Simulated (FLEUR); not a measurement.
# EuO: orders along a scan of the volume, part 2 of 2

Aim: follow the moments and order energies of EuO as the volume changes.

FLEUR MaX-R8.1; LDA (VWN) with U = 6 eV on Eu f; all-electron FLAPW, Dirac cores, scalar-relativistic bands.

So far, largest spin moment in the muffin-tin sphere (μB): step 2 (factor 1, start ferro +) 6.94; step 3 (factor 1, start antiferro q=(0,1/2,1/2) +-) 6.91; step 4 (factor 1.12, start ferro +) 6.95.

## (5) Factor 1.12, start antiferro q=(0,1/2,1/2) +-

The k list default-1 (kpts.xml, not shown) is a Γ-centred 8×4×8 mesh.

inp.xml reads:

```
<?xml version="1.0" encoding="UTF-8" standalone="no"?>
<fleurInput fleurInputVersion="0.39">
   <comment>
      EuO
   </comment>
   <calculationSetup>
      <cutoffs Kmax="3.66" Gmax="11.0" GmaxXC="11.0" numbands="0"/>
      <scfLoop itmax="110" minDistance="0.0001" maxIterBroyd="15" imix="Anderson" alpha="0.05" precondParam="0.0" spinf="2.0" sdNocoIR="T"/>
      <coreElectrons ctail="T" frcor="F" kcrel="0" coretail_lmax="0"/>
      <xcFunctional name="vwn" relativisticCorrections="F"/>
      <magnetism jspins="2"/>
      <soc l_soc="F" theta="0.0" phi="0.0" spav="F"/>
      <expertModes spex="0" secvar="F"/>
      <geometryOptimization l_f="F" forcealpha="1.0" forcemix="BFGS" epsdisp="0.00001" epsforce="0.00001"/>
      <ldaU l_linMix="F" mixParam="0.05" spinf="1.0"/>
   </calculationSetup>
   <cell>
      <bzIntegration valenceElectrons="46.0" mode="hist" fermiSmearingEnergy="0.00183747">
         <kPointListSelection listName="default-1"/>
         <xi:include xmlns:xi="http://www.w3.org/2001/XInclude" href="kpts.xml"> </xi:include>
      </bzIntegration>
      <xi:include xmlns:xi="http://www.w3.org/2001/XInclude" href="sym.xml"> </xi:include>
      <bulkLattice scale="1.0">
         <bravaisMatrix>
            <row-1>    0.0000000000000000     5.0473961954366429     5.0473961954933344</row-1>
            <row-2>   10.0947923908543871    -0.0000000000377945    10.0947923909110795</row-2>
            <row-3>   10.0947923908354902     5.0473961954744366     5.0473961954744366</row-3>
         </bravaisMatrix>
      </bulkLattice>
   </cell>
   <atomSpecies>
      <species name="Europium (7.000" element="Eu" atomicNumber="63">
         <mtSphere radius="2.8" gridPoints="925" logIncrement="0.014"/>
         <atomicCutoffs lmax="10" lnonsphr="8"/>
         <electronConfig flipSpins="F">
            <coreConfig>(1s1/2) (2s1/2) (2p1/2) (2p3/2) (3s1/2) (3p1/2) (3p3/2) (4s1/2) (3d3/2) (3d5/2) (4p1/2) (4p3/2) (4d3/2) (4d5/2)</coreConfig>
            <valenceConfig>(5s1/2) (5p1/2) (5p3/2) (6s1/2) (4f5/2) (4f7/2)</valenceConfig>
            <stateOccupation state="(4f5/2)" spinUp="3.0" spinDown="0.0"/>
            <stateOccupation state="(4f7/2)" spinUp="4.0" spinDown="0.0"/>
         </electronConfig>
         <energyParameters s="6" p="6" d="5" f="4"/>
         <ldaU l="3" U="6.0" J="0.0" l_amf="F"/>
         <lo type="SCLO" l="0" n="5" eDeriv="0"/>
         <lo type="SCLO" l="1" n="5" eDeriv="0"/>
      </species>
      <species name="Europium (-7.000" element="Eu" atomicNumber="63">
         <mtSphere radius="2.8" gridPoints="925" logIncrement="0.014"/>
         <atomicCutoffs lmax="10" lnonsphr="8"/>
         <electronConfig flipSpins="F">
            <coreConfig>(1s1/2) (2s1/2) (2p1/2) (2p3/2) (3s1/2) (3p1/2) (3p3/2) (4s1/2) (3d3/2) (3d5/2) (4p1/2) (4p3/2) (4d3/2) (4d5/2)</coreConfig>
            <valenceConfig>(5s1/2) (5p1/2) (5p3/2) (6s1/2) (4f5/2) (4f7/2)</valenceConfig>
            <stateOccupation state="(4f5/2)" spinUp="0.0" spinDown="3.0"/>
            <stateOccupation state="(4f7/2)" spinUp="0.0" spinDown="4.0"/>
         </electronConfig>
         <energyParameters s="6" p="6" d="5" f="4"/>
         <ldaU l="3" U="6.0" J="0.0" l_amf="F"/>
         <lo type="SCLO" l="0" n="5" eDeriv="0"/>
         <lo type="SCLO" l="1" n="5" eDeriv="0"/>
      </species>
      <species name="Oxygen (O)" element="O" atomicNumber="8">
         <mtSphere radius="1.64" gridPoints="543" logIncrement="0.02"/>
         <atomicCutoffs lmax="6" lnonsphr="4"/>
         <electronConfig flipSpins="F">
            <coreConfig>(1s1/2)</coreConfig>
            <valenceConfig>(2s1/2) (2p1/2) (2p3/2)</valenceConfig>
            <stateOccupation state="(2p1/2)" spinUp="0.666667" spinDown="0.666667"/>
            <stateOccupation state="(2p3/2)" spinUp="1.333333" spinDown="1.333333"/>
         </electronConfig>
         <energyParameters s="2" p="2" d="3" f="4"/>
      </species>
   </atomSpecies>
   <atomGroups>
      <atomGroup species="Europium (7.000">
         <relPos label="                   1">.0000000000 .0000000000 .0000000000</relPos>
         <force calculate="T" relaxXYZ="TTT"/>
      </atomGroup>
      <atomGroup species="Europium (-7.000">
         <relPos label="                   2">.0000000000 1.000/2.000 .0000000000</relPos>
         <force calculate="T" relaxXYZ="TTT"/>
      </atomGroup>
      <atomGroup species="Oxygen (O)">
         <relPos label="                   3">1.000/2.000 .0000000000 1.000/2.000</relPos>
         <force calculate="T" relaxXYZ="TTT"/>
      </atomGroup>
      <atomGroup species="Oxygen (O)">
         <relPos label="                   4">1.000/2.000 1.000/2.000 1.000/2.000</relPos>
         <force calculate="T" relaxXYZ="TTT"/>
      </atomGroup>
   </atomGroups>
   <output dos="F" band="F" slice="F">
      <bandDOS minEnergy="-.5*Htr" maxEnergy="0.5*Htr" sigma="0.015" storeEVData="T"/>
      <plotting iplot="0" polar="F">
         <plot TwoD="T" vec1="  1.0  0.0  0.0" vec2="  0.0  1.0  0.0" vec3="  0.0  0.0  1.0" zero="  0.0  0.0  0.0" file="plot"/>
      </plotting>
      <moessbauerParams electricFieldGradient="F" isomerShift="F" coreHyperfine="F" valenceHyperfine="F"/>
   </output>
</fleurInput>
```

crystal.txt reads:

```
EuO
&input film=F cartesian=F /
0.00000000000  2.67096704106  2.67096704109
5.34193408211  -0.00000000002  5.34193408214
5.34193408210  2.67096704108  2.67096704108
1.8897261246
1.0 1.0 1.0

4
63 0.00000000000  0.00000000000  0.00000000000 : 7.000
63 0.00000000000  0.50000000000  0.00000000000 : -7.000
8 0.50000000000  0.00000000000  0.50000000000
8 0.50000000000  0.50000000000  0.50000000000

&kpt div1=8 div2=4 div3=8 gamma=T /
```

On the command line:

```
OMP_NUM_THREADS=1 inpgen -f crystal.txt > inpgen.log  # inp.xml is then edited as shown
OMP_NUM_THREADS=1 mpirun -n 4 fleur_MPI > fleur.log
```

Wall time 68 s (4 MPI ranks of Arm Neoverse V2, shared host); peak memory 0.43 GiB; 4.5 min of CPU time.

Read from the output:

```
free energy                                                       : -594298.4388 eV
program's band gap on this mesh (in a metal only a level spacing) : 1.100 eV
magnetization                                                     : 0 μB
final state                                                       : antiferromagnetic
largest moment                                                    : 6.932 μB
```

After 17 cycles the largest moment stands at 6.93 μB.

## (6) All points

In all 18 runs were made at the factors 0.88, 0.91, 0.94, 0.97, 1, 1.03, 1.06, 1.09 and 1.12, of which 18 converged. The tables hold the factors at which the parallel start converged, and CPU times count converged runs alone. Differences are of free energies.

Final states:

```
volume factor                                      ferro +  antiferro q=(0,1/2,1/2) +-  CPU time (s)
         0.88  ferromagnetic, with opposed induced moments           antiferromagnetic         259.6
         0.91  ferromagnetic, with opposed induced moments           antiferromagnetic         250.8
         0.94  ferromagnetic, with opposed induced moments           antiferromagnetic         274.7
         0.97  ferromagnetic, with opposed induced moments           antiferromagnetic         275.2
            1  ferromagnetic, with opposed induced moments           antiferromagnetic           264
         1.03  ferromagnetic, with opposed induced moments           antiferromagnetic         279.7
         1.06  ferromagnetic, with opposed induced moments           antiferromagnetic         289.5
         1.09  ferromagnetic, with opposed induced moments           antiferromagnetic         282.5
         1.12  ferromagnetic, with opposed induced moments           antiferromagnetic         308.5
```

Table of energy over the lowest point, ferro + by volume factor:

```
volume factor  energy over the lowest point, ferro + (meV a primitive cell)
       0.8800                                                          52.6
       0.9100                                                          18.3
       0.9400                                                             0
       0.9700                                                          9.43
       1.0000                                                          36.6
       1.0300                                                          77.7
       1.0600                                                           132
       1.0900                                                           206
       1.1200                                                           280
```

The largest sphere moment by volume factor:

```
volume factor  ferro + (μB)  antiferro q=(0,1/2,1/2) +- (μB)
       0.8800          6.93                             6.87
       0.9100          6.93                             6.89
       0.9400          6.94                             6.90
       0.9700          6.94                             6.90
       1.0000          6.94                             6.91
       1.0300          6.95                             6.92
       1.0600          6.95                             6.92
       1.0900          6.95                             6.93
       1.1200          6.95                             6.93
```

The net moment, ferro + stays at 7.00 μB a primitive cell for volume factor from 0.88 to 1.12.

The energy less that of the parallel start, antiferro q=(0,1/2,1/2) +- by volume factor:

```
volume factor  energy less that of the parallel start, antiferro q=(0,1/2,1/2) +- (meV a seeded atom)
       0.8800                                                                                    36.7
       0.9100                                                                                    33.3
       0.9400                                                                                    29.4
       0.9700                                                                                    25.5
       1.0000                                                                                    22.2
       1.0300                                                                                    19.6
       1.0600                                                                                    17.4
       1.0900                                                                                    15.6
       1.1200                                                                                    14.0
```

## (7) What came out

```json
{
 "largest moment, parallel start": "6.93 μB at 0.88, 6.95 μB at 1.12",
 "net moment, parallel start": "7.00 to 7 μB a primitive cell",
 "start antiferro q=(0,1/2,1/2) +- less the parallel start": "+36.7 meV at 0.88, +14.0 meV at 1.12, a seeded atom"
}
```

The largest moment of the parallel start goes from 6.93 μB at 0.88 to 6.95 μB at 1.12. Its energy is least at 0.94 of the points run. The start antiferro q=(0,1/2,1/2) +- lies over the parallel start at every point where both finished. The opposed order is one of several, taken for its small cell; another can lie lower, so the scan does not name the ground state. Atoms were not relaxed at any point. The f shell is half filled, so the spin-only picture is fair.

[Logs and program files are shortened in this print: banners, set-up blocks, solver, clock and traceback lines can be left out without a mark of their own.]

[Logs are printed without paths, hosts, clocks, repeated set-up lines and the standing remarks that a program may print on its own settings, such as how far it seeks lower states.]

[Hosts, paths, dates, database ids (printed as entryN), source tags and the programs' standing remarks are cut or masked in the printed files.]

[Where a cell is said to come from a database of computed structures, the database is the Materials Project.]
